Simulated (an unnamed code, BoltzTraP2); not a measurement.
# BaTe: deformation potentials from strained cells

What does a small strain do to the gap and valleys of BaTe? The cell was relaxed beforehand at this level; its volume lies 10.0 % under that of the starting entry.

Main program and level: unnamed code; DFT LDA, scalar-relativistic, plane waves, PAW.

### Step 1. Set-up

It takes space group Pm-3m (No. 221, cubic). The conventional cell has a = 4.117 Å, b = 4.117 Å, c = 4.117 Å, α = 90.00°, β = 90.00°, γ = 90.00°. Nearest to Ba lie 8 Te at 3.57 Å. Te has 8 Ba at 3.57 Å nearest. Farther neighbours and most contacts between anions are not listed.

Structure file:

```cif
data_structure
_symmetry_space_group_name_H-M 'Pm-3m'
_symmetry_Int_Tables_number 221
_cell_length_a 4.1167
_cell_length_b 4.1167
_cell_length_c 4.1167
_cell_angle_alpha 90.000
_cell_angle_beta 90.000
_cell_angle_gamma 90.000
_cell_volume 69.77
loop_
_atom_site_label
_atom_site_type_symbol
_atom_site_symmetry_multiplicity
_atom_site_Wyckoff_symbol
_atom_site_fract_x
_atom_site_fract_y
_atom_site_fract_z
_atom_site_occupancy
Ba1 Ba 1 a 0.00000 0.00000 0.00000 1
Te1 Te 1 b 0.50000 0.50000 0.50000 1
```

### Step 2. Tighter thresholds

The runs that follow take small differences, which need a base closer to rest than an ordinary relaxation gives.

Contents of input.yaml:

```yaml
crystal:
  lattice:
    - [4.116680739, 0.0, 0.0]
    - [0.0, 4.116680739, 0.0]
    - [0.0, 0.0, 4.116680739]
  atoms:
    - { symbol: Ba, position: [0.0, 0.0, 0.0] }
    - { symbol: Te, position: [0.5, 0.5, 0.5] }
kpoints:
  mp_grid: { grid: [10, 10, 10] }
hamiltonian:
  xc: lda
scf:
  occupations: { method: fixed }
output:
  forces: true
  stress: true
  eigenvalues: true
relax:
  adjacent_minimum: "off"
  f_tol: 0.001
  max_steps: 60
  cell: { stress_tol: 0.01 }
```

Command:

```console
$ dft run input.yaml --threads 2 --pin off --max-ram 5120MiB --backend cpu --events-out ev --progress --plain --runs-dir out
```

Numbers of over 12 decimals in the logs are rounded to 6 here.

The program printed:

```text
Engine: dft, aarch64-unknown-linux-gnu
Pseudopotentials: kind: paw
Pseudopotential: Ba, paw, valence charge 10, recommended cutoff 420 eV (normal), Ba.paw
Pseudopotential: Te, paw, valence charge 16, recommended cutoff 420 eV (normal), Te.paw
Functional definition: SPW92
  exchange = slater_x
  correlation = pw_c
Crystal: 2 atoms, lattice volume = 69.766 Å³
Basis set: ecut = 420 eV, 1357 PW (Γ)
[...]
--- Relaxed structure (2 steps of the walk, 2 accepted, 1 SCFs on fresh bases) ---
  F+E_penalty+E_count = -12610.19073435 eV   max|allowed force component| = 7.872e-30 eV/Å   (the final SCF, on the basis selected at the relaxed cell)
  cell:  # Å, volume = 69.6776 Å³
    - [4.114949, 0, 0]
    - [0, 4.114949, 0.0]
    - [0, 0.0, 4.114949]
  atoms:
    - { symbol: Ba, position: [0, 0, 0] }
    - { symbol: Te, position: [0.5, 0.5, 0.5] }
[key lines of the parts left out:]
SCF converged after 6 iterations
Free energy (F): -12610.190734 eV
Fermi energy:    9.403384 eV
P = ⅓ Tr σ = 0.0006 GPa (0.006 kbar)
```

The job ended after 7.8 s (2 threads of Arm Neoverse V1, shared host; peak memory 0.38 GiB).

Little changed from the start: no atom moved by 0.005 Å and no cell edge by 0.1 %.

This step gave:

```
free energy                         : -12610.1907 eV
pressure                            : 5.79e-4 GPa
energy per atom                     : -6305.0954 eV
volume per atom                     : 34.84 Å³
VBM k                               : 0, -0.5, -0.5
CBM k                               : 0, 0, 0
gap on the ground-state mesh        : 0.5344 eV
direct gap on the ground-state mesh : 0.8614 eV
```

### Step 3. Curvature at the band edges

Central differences along 13 directions give the curvature at each extremum. Two step lengths are used, which the caption names.

Contents of input.yaml:

```yaml
crystal:
  lattice:
    - [4.114948555, 0.0, 0.0]
    - [0.0, 4.114948555, 0.0]
    - [0.0, 0.0, 4.114948555]
  atoms:
    - { symbol: Ba, position: [0.0, 0.0, 0.0] }
    - { symbol: Te, position: [0.5, 0.5, 0.5] }
kpoints:
  mp_grid: { grid: [10, 10, 10] }
hamiltonian:
  xc: lda
scf:
  occupations: { method: gaussian, width: 0.01 }
  n_extra_bands: 8
output:
  eigenvalues: true
  eigenstates:
    kpoints:
      - [0.0, 0.0, 0.0]
      - [0.005239315, 0.0, 0.0]
      - [0.0, 0.005239315, 0.0]
      - [0.0, 0.0, 0.005239315]
      - [0.003704755, 0.003704755, 0.0]
      - [0.003704755, -0.003704755, 0.0]
      - [0.003704755, 0.0, 0.003704755]
      - [0.003704755, 0.0, -0.003704755]
      [... 204 more points cut here ...]
checkpoint:
  read: start.run
  write: ck
  compress: false
  write_wavefunctions: false
  write_every: 100000
```

The program printed:

```text
[...]
Crystal: 2 atoms, lattice volume = 69.678 Å³
Basis set: ecut = 420 eV, 1357 PW (Γ)
Bands: 21, of which v1, the nominal top of the filled ones, is band 13 counted from 1 (12 counted from 0)
Symmetry: 48 space group operations
[...]
k-points: 56 of 1000
[...]
--- Band table (eV; the first three rows and the last of 56) ---
  k-point 0: bands = [... 9 lower, -1.3274, 9.0764, 9.0764, 9.0764, 9.9378, 9.9378, 12.2440, 14.2924, ... 4 higher]
  k-point 1: bands = [... 9 lower, -1.2089, 8.4210, 9.0150, 9.0150, 9.9982, 10.4070, 12.7061, 14.2937, ... 4 higher]
  k-point 2: bands = [... 9 lower, -0.9277, 7.4213, 8.8561, 8.8561, 10.1721, 11.2237, 13.6553, 14.3689, ... 4 higher]
  k-point 55: bands = [... 9 lower, -0.2028, 6.1419, 6.1419, 6.1419, 14.4485, 14.4485, 14.4485, 16.4357, ... 4 higher]
[key lines of the parts left out:]
SCF converged after 3 iterations
Free energy (F): -12610.190734 eV
Fermi energy:    9.670616 eV
```

Run time: 9.1 s. Hardware: 2 threads; peak memory 0.4 GiB.

This step gave:

```yaml
gap: 0.5344 eV
least_direct_gap_at_the_extrema: 0.8614 eV
```

Principal masses from central differences at 0.008 and 0.03 1/Å; none where several bands meet, where no mass tensor could be fitted or where the gap at the point is too small for a parabola. Band extrema:

| band | point | k1 | k2 | k3 | valleys in the zone | degeneracy | E - E_VBM (eV) | direct gap there (eV) | m1 (m_e) | m2 (m_e) | m3 (m_e) | DOS mass of one valley (m_e) | conductivity mass (m_e) | non-parabolicity (1/eV) |
| --- | --- | --- | --- | --- | --- | --- | --- | --- | --- | --- | --- | --- | --- | --- |
| conduction | Γ | 0 | 0 | 0 | 1 | 2 | 0.5344 | 0.8614 | - | - | - | - | - | - |
| conduction | M | 0 | -0.5 | -0.5 | 3 | 1 | 0.867 | 0.867 | 0.347 | 0.347 | 0.348 | 0.348 | 0.348 | - |
| valence | M | 0 | -0.5 | -0.5 | 3 | 1 | 0 | 0.867 | 0.118 | 0.603 | 0.603 | 0.35 | 0.255 | 0.69 |
| valence | Γ | 0 | 0 | 0 | 1 | 3 | -0.327 | 0.8614 | - | - | - | - | - | - |

The refined gap is 0.534 eV, within a few meV of the value on the ground-state mesh. Spin–orbit coupling is left out, and with these heavy atoms it can move the edges and change the masses.

### Step 4. Strained cell: uniform, +0.5 %

Uniform scaling of the cell gives the volume potentials and the stiffness against it.

The cell differs from the one that the last finished run ended in (a 4.115 → 4.136 Å, b 4.115 → 4.136 Å, c 4.115 → 4.136 Å).

Contents of input.yaml:

```yaml
crystal:
  lattice:
    - [4.1355232977, 0.0, 0.0]
    - [0.0, 4.1355232977, 0.0]
    - [0.0, 0.0, 4.1355232977]
  atoms:
    - { symbol: Ba, position: [0.0, 0.0, 0.0] }
    - { symbol: Te, position: [0.5, 0.5, 0.5] }
kpoints:
  mp_grid: { grid: [8, 8, 8] }
hamiltonian:
  xc: lda
scf:
  occupations: { method: gaussian, width: 0.01 }
  n_extra_bands: 7
output:
  forces: true
  stress: true
  eigenvalues: true
  eigenstates:
    kpoints:
      - [0.0, 0.0, 0.0]
      - [0.0, 0.5, 0.5]
      - [0.5, 0.0, 0.5]
      - [0.5, 0.5, 0.0]
      - [0.0, 0.5, 0.5]
      - [0.5, 0.0, 0.5]
      - [0.5, 0.5, 0.0]
  write_potential: true
  volumetric_format: npy
```

The program printed:

```text
[...]
Crystal: 2 atoms, lattice volume = 70.728 Å³
Basis set: ecut = 420 eV, 1357 PW (Γ)
Bands: 20, of which v1, the nominal top of the filled ones, is band 13 counted from 1 (12 counted from 0)
Symmetry: 48 space group operations
[...]
k-points: 35 of 512
[...]
k-point 0: bands = [... 9 lower, -1.4730, 8.8769, 8.8769, 8.8769, 9.7781, 9.7781, 11.9479, 14.0567, ... 3 higher]
  k-point 1: bands = [... 9 lower, -1.3058, 7.9903, 8.7870, 8.7870, 9.8707, 10.4083, 12.6255, 14.0673, ... 3 higher]
  k-point 2: bands = [... 9 lower, -0.9417, 6.7841, 8.5732, 8.5732, 10.1287, 11.5365, 13.8307, 14.2310, ... 3 higher]
  k-point 34: bands = [... 9 lower, -0.3815, 6.0107, 6.0107, 6.0107, 14.1930, 14.1930, 14.1930, 16.1322, ... 3 higher]
[key lines of the parts left out:]
SCF converged after 6 iterations
Free energy (F): -12610.187766 eV
Fermi energy:    9.493068 eV
P = ⅓ Tr σ = -0.5658 GPa (-5.658 kbar)
```

It took 2.6 s on 2 threads; peak memory 0.35 GiB; 4.9 s of CPU time.

From the run's Fermi level; bands 1 to 13 are filled. Levels at the listed points:

| k1 | k2 | k3 | band 11 (eV) | band 12 (eV) | band 13 (eV) | band 14 (eV) | band 15 (eV) | band 16 (eV) |
| --- | --- | --- | --- | --- | --- | --- | --- | --- |
| 0 | 0 | 0 | -0.6162 | -0.6162 | -0.6162 | 0.285 | 0.285 | 2.455 |
| 0 | 0.5 | 0.5 | -2.377 | -2.377 | -0.2851 | 0.5921 | 2.374 | 2.697 |
| 0.5 | 0 | 0.5 | -2.377 | -2.377 | -0.2851 | 0.5921 | 2.374 | 2.697 |
| 0.5 | 0.5 | 0 | -2.377 | -2.377 | -0.2851 | 0.5921 | 2.374 | 2.697 |
| 0 | 0.5 | 0.5 | -2.377 | -2.377 | -0.2851 | 0.5921 | 2.374 | 2.697 |
| 0.5 | 0 | 0.5 | -2.377 | -2.377 | -0.2851 | 0.5921 | 2.374 | 2.697 |
| 0.5 | 0.5 | 0 | -2.377 | -2.377 | -0.2851 | 0.5921 | 2.374 | 2.697 |

The pressure is -0.57 GPa.

The run ends at a pressure of -0.57 GPa.

### Step 5. Strained cell: uniform, -0.5 %

The opposite sign, so that central differences cancel the even orders.

The cell differs from the one that the last finished run ended in (a 4.136 → 4.094 Å, b 4.136 → 4.094 Å, c 4.136 → 4.094 Å).

input.yaml, as its differences from that of step 4:

```diff
@@ -2,5 +2,5 @@
   lattice:
-    - [4.1355232977, 0.0, 0.0]
-    - [0.0, 4.1355232977, 0.0]
-    - [0.0, 0.0, 4.1355232977]
+    - [4.0943738122, 0.0, 0.0]
+    - [0.0, 4.0943738122, 0.0]
+    - [0.0, 0.0, 4.0943738122]
   atoms:
```

The program printed:

```text
[...]
Crystal: 2 atoms, lattice volume = 68.638 Å³
Basis set: ecut = 420 eV, 1357 PW (Γ)
Bands: 20, of which v1, the nominal top of the filled ones, is band 13 counted from 1 (12 counted from 0)
Symmetry: 48 space group operations
[...]
k-points: 35 of 512
[...]
k-point 0: bands = [... 9 lower, -1.1757, 9.2830, 9.2830, 9.2830, 10.0997, 10.0997, 12.5480, 14.5312, ... 3 higher]
  k-point 1: bands = [... 9 lower, -0.9849, 8.3637, 9.1846, 9.1846, 10.1950, 10.7676, 13.2310, 14.5377, ... 3 higher]
  k-point 2: bands = [... 9 lower, -0.5813, 7.1231, 8.9517, 8.9517, 10.4611, 11.9417, 14.4456, 14.7032, ... 3 higher]
  k-point 34: bands = [... 9 lower, -0.0168, 6.2774, 6.2774, 6.2774, 14.7095, 14.7095, 14.7095, 16.7275, ... 3 higher]
[key lines of the parts left out:]
SCF converged after 6 iterations
Free energy (F): -12610.187545 eV
Fermi energy:    9.852691 eV
P = ⅓ Tr σ = 0.6319 GPa (6.319 kbar)
```

Run time: 2.5 s. Hardware: 2 threads; peak memory 0.35 GiB.

From the run's Fermi level; bands 1 to 13 are filled. Levels at the listed points:

| k1 | k2 | k3 | band 11 (eV) | band 12 (eV) | band 13 (eV) | band 14 (eV) | band 15 (eV) | band 16 (eV) |
| --- | --- | --- | --- | --- | --- | --- | --- | --- |
| 0 | 0 | 0 | -0.5697 | -0.5697 | -0.5697 | 0.247 | 0.247 | 2.695 |
| 0 | 0.5 | 0.5 | -2.373 | -2.373 | -0.2471 | 0.606 | 2.462 | 2.736 |
| 0.5 | 0 | 0.5 | -2.373 | -2.373 | -0.2471 | 0.606 | 2.462 | 2.736 |
| 0.5 | 0.5 | 0 | -2.373 | -2.373 | -0.2471 | 0.606 | 2.462 | 2.736 |
| 0 | 0.5 | 0.5 | -2.373 | -2.373 | -0.2471 | 0.606 | 2.462 | 2.736 |
| 0.5 | 0 | 0.5 | -2.373 | -2.373 | -0.2471 | 0.606 | 2.462 | 2.736 |
| 0.5 | 0.5 | 0 | -2.373 | -2.373 | -0.2471 | 0.606 | 2.462 | 2.736 |

The pressure is 0.63 GPa.

The run ends at a pressure of 0.63 GPa.

### Step 6. Strained cell: along z, +0.5 %

A stretch along z lowers the symmetry: it can split degenerate edges and shift valleys on the z axis against those on x and y.

The cell differs from the one that the last finished run ended in (a 4.094 → 4.115 Å, b 4.094 → 4.115 Å, c 4.094 → 4.136 Å).

input.yaml, as its differences from that of step 5:

```diff
@@ -2,5 +2,5 @@
   lattice:
-    - [4.0943738122, 0.0, 0.0]
-    - [0.0, 4.0943738122, 0.0]
-    - [0.0, 0.0, 4.0943738122]
+    - [4.114948555, 0.0, 0.0]
+    - [0.0, 4.114948555, 0.0]
+    - [0.0, 0.0, 4.1355232977]
   atoms:
```

The program printed:

```text
[...]
Crystal: 2 atoms, lattice volume = 70.026 Å³
Basis set: ecut = 420 eV, 1357 PW (Γ)
Bands: 20, of which v1, the nominal top of the filled ones, is band 13 counted from 1 (12 counted from 0)
Symmetry: 16 space group operations
[...]
k-points: 75 of 512
[...]
k-point 0: bands = [... 9 lower, -1.3751, 8.9802, 9.0256, 9.0256, 9.8808, 9.8872, 12.1452, 14.2002, ... 3 higher]
  k-point 1: bands = [... 9 lower, -1.2010, 8.0920, 8.9321, 8.9321, 9.9795, 10.5229, 12.8168, 14.2191, ... 3 higher]
  k-point 2: bands = [... 9 lower, -0.8250, 6.8844, 8.7108, 8.7108, 10.2362, 11.6595, 14.0262, 14.3982, ... 3 higher]
  k-point 74: bands = [... 9 lower, -0.2613, 6.0972, 6.0972, 6.1014, 14.3413, 14.3737, 14.3737, 16.3217, ... 3 higher]
[key lines of the parts left out:]
SCF converged after 6 iterations
Free energy (F): -12610.189137 eV
Fermi energy:    9.616928 eV
P = ⅓ Tr σ = -0.1849 GPa (-1.849 kbar)
```

It took 4.7 s on 2 threads; peak memory 0.38 GiB.

From the run's Fermi level; bands 1 to 13 are filled. Levels at the listed points:

| k1 | k2 | k3 | band 11 (eV) | band 12 (eV) | band 13 (eV) | band 14 (eV) | band 15 (eV) | band 16 (eV) |
| --- | --- | --- | --- | --- | --- | --- | --- | --- |
| 0 | 0 | 0 | -0.6368 | -0.5913 | -0.5913 | 0.2639 | 0.2703 | 2.528 |
| 0 | 0.5 | 0.5 | -2.391 | -2.371 | -0.264 | 0.5848 | 2.417 | 2.709 |
| 0.5 | 0 | 0.5 | -2.391 | -2.371 | -0.264 | 0.5848 | 2.417 | 2.709 |
| 0.5 | 0.5 | 0 | -2.383 | -2.383 | -0.3056 | 0.6042 | 2.358 | 2.672 |
| 0 | 0.5 | 0.5 | -2.391 | -2.371 | -0.264 | 0.5848 | 2.417 | 2.709 |
| 0.5 | 0 | 0.5 | -2.391 | -2.371 | -0.264 | 0.5848 | 2.417 | 2.709 |
| 0.5 | 0.5 | 0 | -2.383 | -2.383 | -0.3056 | 0.6042 | 2.358 | 2.672 |

At this level the gap is 0.53 eV on the k-mesh of the self-consistent run, which can miss the band edges.

### Step 7. Strained cell: along z, -0.5 %

The same strain reversed: the difference of the two runs gives the linear term.

The cell differs from the one that the last finished run ended in (c 4.136 → 4.094 Å).

input.yaml, as its differences from that of step 6:

```diff
@@ -4,3 +4,3 @@
     - [0.0, 4.114948555, 0.0]
-    - [0.0, 0.0, 4.1355232977]
+    - [0.0, 0.0, 4.0943738122]
   atoms:
```

The program printed:

```text
[...]
Crystal: 2 atoms, lattice volume = 69.329 Å³
Basis set: ecut = 420 eV, 1357 PW (Γ)
Bands: 20, of which v1, the nominal top of the filled ones, is band 13 counted from 1 (12 counted from 0)
Symmetry: 16 space group operations
[...]
k-points: 75 of 512
[...]
k-point 0: bands = [... 9 lower, -1.2760, 9.1304, 9.1304, 9.1767, 9.9881, 9.9943, 12.3452, 14.3443, ... 3 higher]
  k-point 1: bands = [... 9 lower, -1.0930, 8.2591, 9.0359, 9.0359, 10.0838, 10.6503, 13.0337, 14.3827, ... 3 higher]
  k-point 2: bands = [... 9 lower, -0.7022, 7.0197, 8.8108, 8.8108, 10.3511, 11.8166, 14.2435, 14.5325, ... 3 higher]
  k-point 74: bands = [... 9 lower, -0.1397, 6.1845, 6.1890, 6.1890, 14.5237, 14.5237, 14.5578, 16.5135, ... 3 higher]
[key lines of the parts left out:]
SCF converged after 6 iterations
Free energy (F): -12610.189078 eV
Fermi energy:    9.743981 eV
P = ⅓ Tr σ = 0.2140 GPa (2.140 kbar)
```

Elapsed: 4.8 s, on 2 threads; peak memory 0.38 GiB; 9.3 s of CPU time.

From the run's Fermi level; bands 1 to 13 are filled. Levels at the listed points:

| k1 | k2 | k3 | band 11 (eV) | band 12 (eV) | band 13 (eV) | band 14 (eV) | band 15 (eV) | band 16 (eV) |
| --- | --- | --- | --- | --- | --- | --- | --- | --- |
| 0 | 0 | 0 | -0.6136 | -0.6136 | -0.5673 | 0.2441 | 0.2504 | 2.601 |
| 0 | 0.5 | 0.5 | -2.399 | -2.378 | -0.2865 | 0.5951 | 2.4 | 2.682 |
| 0.5 | 0 | 0.5 | -2.399 | -2.378 | -0.2865 | 0.5951 | 2.4 | 2.682 |
| 0.5 | 0.5 | 0 | -2.386 | -2.386 | -0.2441 | 0.576 | 2.459 | 2.744 |
| 0 | 0.5 | 0.5 | -2.399 | -2.378 | -0.2865 | 0.5951 | 2.4 | 2.682 |
| 0.5 | 0 | 0.5 | -2.399 | -2.378 | -0.2865 | 0.5951 | 2.4 | 2.682 |
| 0.5 | 0.5 | 0 | -2.386 | -2.386 | -0.2441 | 0.576 | 2.459 | 2.744 |

The run ends at a pressure of 0.21 GPa.

### Step 8. Strained cell: shear along [111], +0.5 %

A shear along [111] gives the trigonal potential and C44.

The cell differs from the one that the last finished run ended in (c 4.094 → 4.115 Å, α 90.0 → 89.4°, β 90.0 → 89.4°, γ 90.0 → 89.4°).

input.yaml, as its differences from that of step 7:

```diff
@@ -2,5 +2,5 @@
   lattice:
-    - [4.114948555, 0.0, 0.0]
-    - [0.0, 4.114948555, 0.0]
-    - [0.0, 0.0, 4.0943738122]
+    - [4.114948555, 0.0205747428, 0.0205747428]
+    - [0.0205747428, 4.114948555, 0.0205747428]
+    - [0.0205747428, 0.0205747428, 4.114948555]
   atoms:
```

The program printed:

```text
[...]
Crystal: 2 atoms, lattice volume = 69.672 Å³
Basis set: ecut = 420 eV, 1359 PW (Γ)
Bands: 20, of which v1, the nominal top of the filled ones, is band 13 counted from 1 (12 counted from 0)
Symmetry: 12 space group operations
[...]
k-points: 65 of 512
[...]
k-point 0: bands = [... 9 lower, -1.3256, 9.0775, 9.0775, 9.0798, 9.9391, 9.9391, 12.2418, 14.2615, ... 3 higher]
  k-point 1: bands = [... 9 lower, -1.1468, 8.1757, 8.9751, 8.9925, 10.0335, 10.5879, 12.9202, 14.2927, ... 3 higher]
  k-point 2: bands = [... 9 lower, -0.7629, 6.9524, 8.7352, 8.7850, 10.2964, 11.7389, 14.1084, 14.4427, ... 3 higher]
  k-point 64: bands = [... 9 lower, -0.1999, 6.1346, 6.1474, 6.1474, 14.3486, 14.5012, 14.5012, 16.3226, ... 3 higher]
[key lines of the parts left out:]
SCF converged after 6 iterations
Free energy (F): -12610.188868 eV
Fermi energy:    9.672065 eV
P = ⅓ Tr σ = 0.0279 GPa (0.279 kbar)
```

Wall time 4.2 s (2 threads); peak memory 0.38 GiB; 8.2 s of CPU time.

[end of part 1 of 2]

[Launcher and loader lines and one remark on files are left out of these logs.]

[Logs are printed without paths, hosts, clocks, repeated set-up lines and the standing remarks that a program may print on its own settings, such as how far it seeks lower states.]

[Hosts, paths, dates, database ids (printed as entryN), source tags and the programs' standing remarks are cut or masked in the printed files.]
